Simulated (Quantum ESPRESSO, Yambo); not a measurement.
# MgF2 (Sellaite): G0W0 with Yambo, start to end, part 3 of 3

Aim: the G0W0 gap of MgF2 (Sellaite) on PBE, step by step.

Quantum ESPRESSO 7.5 and Yambo 5.3.0; PBE and many-body steps on it, plane waves. Known limits of the many-body steps: not at the basis limit; coarse k mesh.

So far. Step 3 (Bands along the symmetry lines): The gap is 7.151 eV, as in the run before at this level. Step 4 (Empty states on the mesh, 4×4×4 mesh, 120 bands): On this mesh the gap is 7.151 eV.

**6. Screening and self-energy, 4×4×4 mesh, 120 bands, screening to 122.5 eV**

Now the one-shot GW correction: screening in the RPA, then the self-energy of the levels asked for.

This step: G0W0 on PBE, plane waves, norm-conserving pseudopotentials.

The input, gw1.in:

```
HF_and_locXC
gw0
dyson
ppa
em1d
rim_cut
RandQpts= 1000000
RandGvec= 1 RL
EXXRLvcs= 76 Ry
VXCRLvcs= 304 Ry
Chimod= "HARTREE"
% BndsRnXp
 1 | 120 |
%
NGsBlkXp= 9 Ry
% LongDrXp
 1 | 1 | 1 |
%
% GbndRnge
 1 | 120 |
%
DysSolver= "n"
ExtendOut
PPAPntXp= 27.21138 eV
% QPkrange
 1 | 1 | 23 | 26 |
%
```

Launch:

```bash
$ OMP_NUM_THREADS=1 mpirun -n 4 yambo -F gw1.in -J gw1 -C gw1 > gw1.log
```

The program printed:

```text
 Yambo, version 5.3.0

 [02] CORE Variables Setup
 =========================

  [... cell, symmetries and grids as in the set-up ...]

  [02.05] Energies & Occupations
  ==============================

  [X] === General ===
  [X] Electronic Temperature                        :  0.000000  0.000000 [eV K]
  [X] Bosonic    Temperature                        :  0.000000  0.000000 [eV K]
  [X] Finite Temperature mode                       : no
  [X] El. density                                   :  0.73525E+24 [cm-3]
  [X] Fermi Level                                   :  2.412668 [eV]

  [X] === Gaps and Widths ===
  [X] Conduction Band Min                           :  7.151464 [eV]
  [X] Valence Band Max                              :  0.000000 [eV]
  [X] Filled Bands                                  :  24
  [X] Empty Bands                                   :   25  120
  [X] Direct Gap                                    :  7.151464 [eV]
  [X] Direct Gap localized at k                     :  1
  [X] Indirect Gap                                  :  7.151464 [eV]
  [X] Indirect Gap between kpts                     :  1  1
  [X] Last valence band width                       :  0.845481 [eV]
  [X] 1st conduction band width                     :  6.210616 [eV]

 [03] Transferred momenta grid and indexing
 ==========================================

 IBZ Q-points                                      :  21
 BZ  Q-points                                      :   64

 K/Q-points units:
 rlu = crystal or reduced units; cc = cartesian coordinates; iku = interal k-units

 Q [ 1]         [rlu]:  0.000000  0.000000  0.000000
 Q [ 2]         [rlu]:  0.000000  0.000000  0.250000
 Q [ 3]         [rlu]:  0.000000  0.000000 -0.500000
 Q [ 4]         [rlu]:  0.000000  0.250000  0.000000
 Q [ 5]         [rlu]:  0.000000  0.250000  0.250000
 Q [ 6]         [rlu]:  0.000000  0.250000 -0.500000
 Q [ 7]         [rlu]:  0.000000 -0.500000  0.000000
 Q [ 8]         [rlu]:  0.000000 -0.500000  0.250000
 Q [ 9]         [rlu]:  0.000000 -0.500000 -0.500000
 Q [10]         [rlu]:  0.250000  0.250000  0.000000
     [... 9 further rows ...]
 Q [20]         [rlu]: -0.250000  0.250000 -0.250000
 Q [21]         [rlu]: -0.250000  0.250000  0.500000

 [04] Coloumb potential Random Integration (RIM)
 ===============================================

  [04.01] RIM initialization
  ==========================

  * Diagonal components only detected *

  8 x (sBL volume)        :  0.070379 [a.u.]
  sBZ random points       :  1000000
  Points outside the sBZ  :   7992674
  RL volume               :  0.563034 [a.u.]
  Integrated volume       :  0.563551 [a.u.]

  [04.02] RIM integrals
  =====================

  Gamma point sphere radius             :  0.074891 [a.u.]
  Points outside the sphere             :   799783
  [Int_sBZ(q=0) 1/q^2]*(Vol_sBZ)^(-1/3) =:  7.529500
                                 should be <:  7.795600

  Summary of Coulomb integrals for non-metallic bands |Q|[au] RIM/Bare

  Q [1] 0.100000E-4 0.965865 * Q [4] 0.179725 0.947720
  Q [19] 0.254170 0.992136 * Q [10] 0.254170 0.991286
  Q [2] 0.272356 1.183800 * Q [5] 0.326311 1.093617
  Q [7] 0.359451 0.991474 * Q [11] 0.372532 1.055043
  Q [20] 0.372532 1.055038 * Q [13] 0.401878 0.995020
  Q [8] 0.450979 1.022924 * Q [14] 0.485473 1.016991
  Q [16] 0.508340 0.998172 * Q [3] 0.544711 1.045632
  Q [6] 0.573595 1.037236 * Q [17] 0.576704 1.008570
  Q [12] 0.601093 1.030719 * Q [21] 0.601093 1.031385
  Q [9] 0.652622 1.022178 * Q [15] 0.676917 1.019030
  Q [18] 0.745064 1.013318

 [05] Dipoles
 ============

  [05.01] Setup: observables and procedures
  =========================================

  [WARNING] [x,Vnl] slows the Dipoles computation. To neglect it rename the ns.kb_pp file

 [06] Dynamic Dielectric Matrix (PPA)
 ====================================

 [WR./gw1//ndb.pp]---------------------------------------------------------------
  Brillouin Zone Q/K grids (IBZ/BZ)                :   21   64   21   64
  RL vectors                                       :   6217 [WF]
  Coulomb cutoff potential                         : none
  Electronic Temperature                           :  0.000000 [K]
  Bosonic    Temperature                           :  0.000000 [K]
  PPA    diel. fun.  energies                      : Perdew, Burke & Ernzerhof(X)+Perdew, Burke & Ernzerhof(C)
  wavefunctions                                    : Perdew, Burke & Ernzerhof(X)+Perdew, Burke & Ernzerhof(C)
  Global Gauge                                     : length
  X matrix size                                    :  201
  X band range                                     :    1  120
  X e/h energy range                               : -1.000000 -1.000000 [eV]
  X Time ordering                                  : R
  X Hxc Kernel                                     : HARTREE
  X Drude frequency                                :  0.000000  0.000000
  X poles                                          :  100.0000 [o/o]
  RL vectors in the sum                            :   6217
  [r,Vnl] included                                 : yes
  Field direction                                  :  0.577350E-5  0.577350E-5  0.577350E-5
  BZ energy Double Grid                            : no
  BZ energy DbGd points                            : 0
  BZ Q point size factor                           : -1.000000
  X Optical Averaged directions                    : none

 [07] Local Exchange-Correlation + Non-Local Fock
 ================================================

 [VXC] Plane waves :   39381
 [EXS] Plane waves :   4937

 QP @ state[ 1 ] K range:  1  1
 QP @ state[ 1 ] b range:  23  26

 [xc] Functional : Perdew, Burke & Ernzerhof(X)+Perdew, Burke & Ernzerhof(C)
 [xc] LIBXC used to calculate xc functional
  PP Number of Atomic Species                      :  2
  NLCC RL compoments                               :   39381
  PP Number of Atomic Species                      :  2
  NLCC RL compoments                               :   39381

 [xc] E_xc :  -34.71707 [Ha]
      E_xc :  -69.43413 [Ry]

  Local XC kind (lXC) : Perdew, Burke & Ernzerhof(X)+Perdew, Burke & Ernzerhof(C)
  Non-Local XC kind (nlXC) : Hartree-Fock

  Corrections @ K [1] :  [eV]
 <23|nlXC|23> = -30.85451  0.87604E-17 <23|lXC|23> = -23.17977 -0.37763E-15
 <24|nlXC|24> = -31.03068  0.54007E-17 <24|lXC|24> = -23.22995  0.000000
 <25|nlXC|25> = -6.598234  0.12518E-17 <25|lXC|25> = -11.04286 -0.18882E-15
 <26|nlXC|26> = -5.042690 -0.54575E-18 <26|lXC|26> = -10.20881 -0.18882E-15

 [08] Dyson equation: Newton solver
 ==================================

  [08.01] G0W0 (W PPA)
  ====================

  [  GW  ] Bands range     :    1  120
  [GW/PPA] G damping       :  0.100000 [eV]

  QP @ state[ 1 ] K range:  1  1
  QP @ state[ 1 ] b range:  23  26

   Sc/G bands                                       :    1  120
   Sc/G damping                                     :  0.100000 ev
   Sc bands terminator                              : no
   Sx RL components                                 :   4937

   QP @ state[ 1 ] K range                          :  1  1
   QP @ state[ 1 ] b range                          :  23  26
   GF energies kind                                 : Perdew, Burke & Ernzerhof(X)+Perdew, Burke & Ernzerhof(C)
   GF WF`s kind                                     : Perdew, Burke & Ernzerhof(X)+Perdew, Burke & Ernzerhof(C)
   Xs energies kind                                 : Perdew, Burke & Ernzerhof(X)+Perdew, Burke & Ernzerhof(C)
   Xs WF`s kind                                     : Perdew, Burke & Ernzerhof(X)+Perdew, Burke & Ernzerhof(C)

 [11] Game Over & Game summary
```

Numbers from this step:

```yaml
g0w0_gap_on_the_points_computed: 11.12 eV
starting_gap_on_the_mesh: 7.151 eV
k_of_the_valence_top: 0, 0, 0
k_of_the_conduction_bottom: 0, 0, 0
least_direct_g0w0_gap_on_the_computed_points: 11.12 eV
z_at_the_valence_top: 0.8337
z_at_the_conduction_bottom: 0.8995
```

The gap on the mesh goes from 7.15 eV to 11.12 eV, a correction of +3.96 eV.

Limits: finite bands, cutoff and mesh; coarse k mesh. v1 is the top filled band, c1 the lowest empty one. Levels before and after the correction, in eV, zero at the valence-band top of each column:

|  | conduction bottom | valence top |
| --- | --- | --- |
| Kohn-Sham | 7.15 | 0.00 |
| G0W0 | 11.12 | 0.00 |

|  | level | energy (eV) |
| --- | --- | --- |
| Kohn-Sham | Γ v2 | -0.328 |
| Kohn-Sham | Γ v1 | 0.000 |
| Kohn-Sham | Γ c1 | 7.151 |
| Kohn-Sham | Γ c2 | 12.305 |
| G0W0 | Γ v2 | -0.311 |
| G0W0 | Γ v1 | 0.000 |
| G0W0 | Γ c1 | 11.116 |
| G0W0 | Γ c2 | 16.657 |

**7. Where the time went**

Times are wall times on the hardware named with each run, good to a factor of about two.

| step | time | memory (GiB) |
| --- | --- | --- |
| ground state | 18 s | 0.4 |
| bands along the symmetry lines | 11 s | 0.31 |
| empty states on the mesh | 26 s | 0.45 |

**8. Summary of results**

```json
{
  "PBE gap": "7.15 eV, direct",
  "G0W0 gap on the mesh": "11.12 eV",
  "GW settings": "4×4×4 mesh, 120 bands, screening to 122.5 eV, Godby-Needs plasmon pole",
  "known limits": "not at the basis limit; coarse k mesh"
}
```

**Reading.** G0W0 moves the gap on the mesh from 7.15 eV to 11.12 eV (+3.96 eV), with Z of 0.83 and 0.90 at the edges. Only 1 of the mesh's irreducible points was corrected, so a valley elsewhere could overtake. The dearest step here is «screening and self-energy». Bands and cutoff are finite, so the gap is not at the basis limit. The miss can reach some tenths of an eV and take either sign; the mesh is an error of its own. In the G0W0 run levels were corrected at 1 k point alone, so a gap called «on the mesh» is the least over those, and an edge elsewhere would be missed. The 4×4×4 mesh is coarse for this cell, which bears on the long-range parts of exchange and screening.

[Paths, hosts, dates, memory and timing lines, banners, echoed tables and standing remarks are left out of the program output.]

[Logs are printed without paths, hosts, clocks, repeated set-up lines and the standing remarks that a program may print on its own settings, such as how far it seeks lower states.]

[Runs of the session that timed out or met a known fault of the program may be left out.]

[Hosts, paths, dates, database ids (printed as entryN), source tags and the programs' standing remarks are cut or masked in the printed files.]
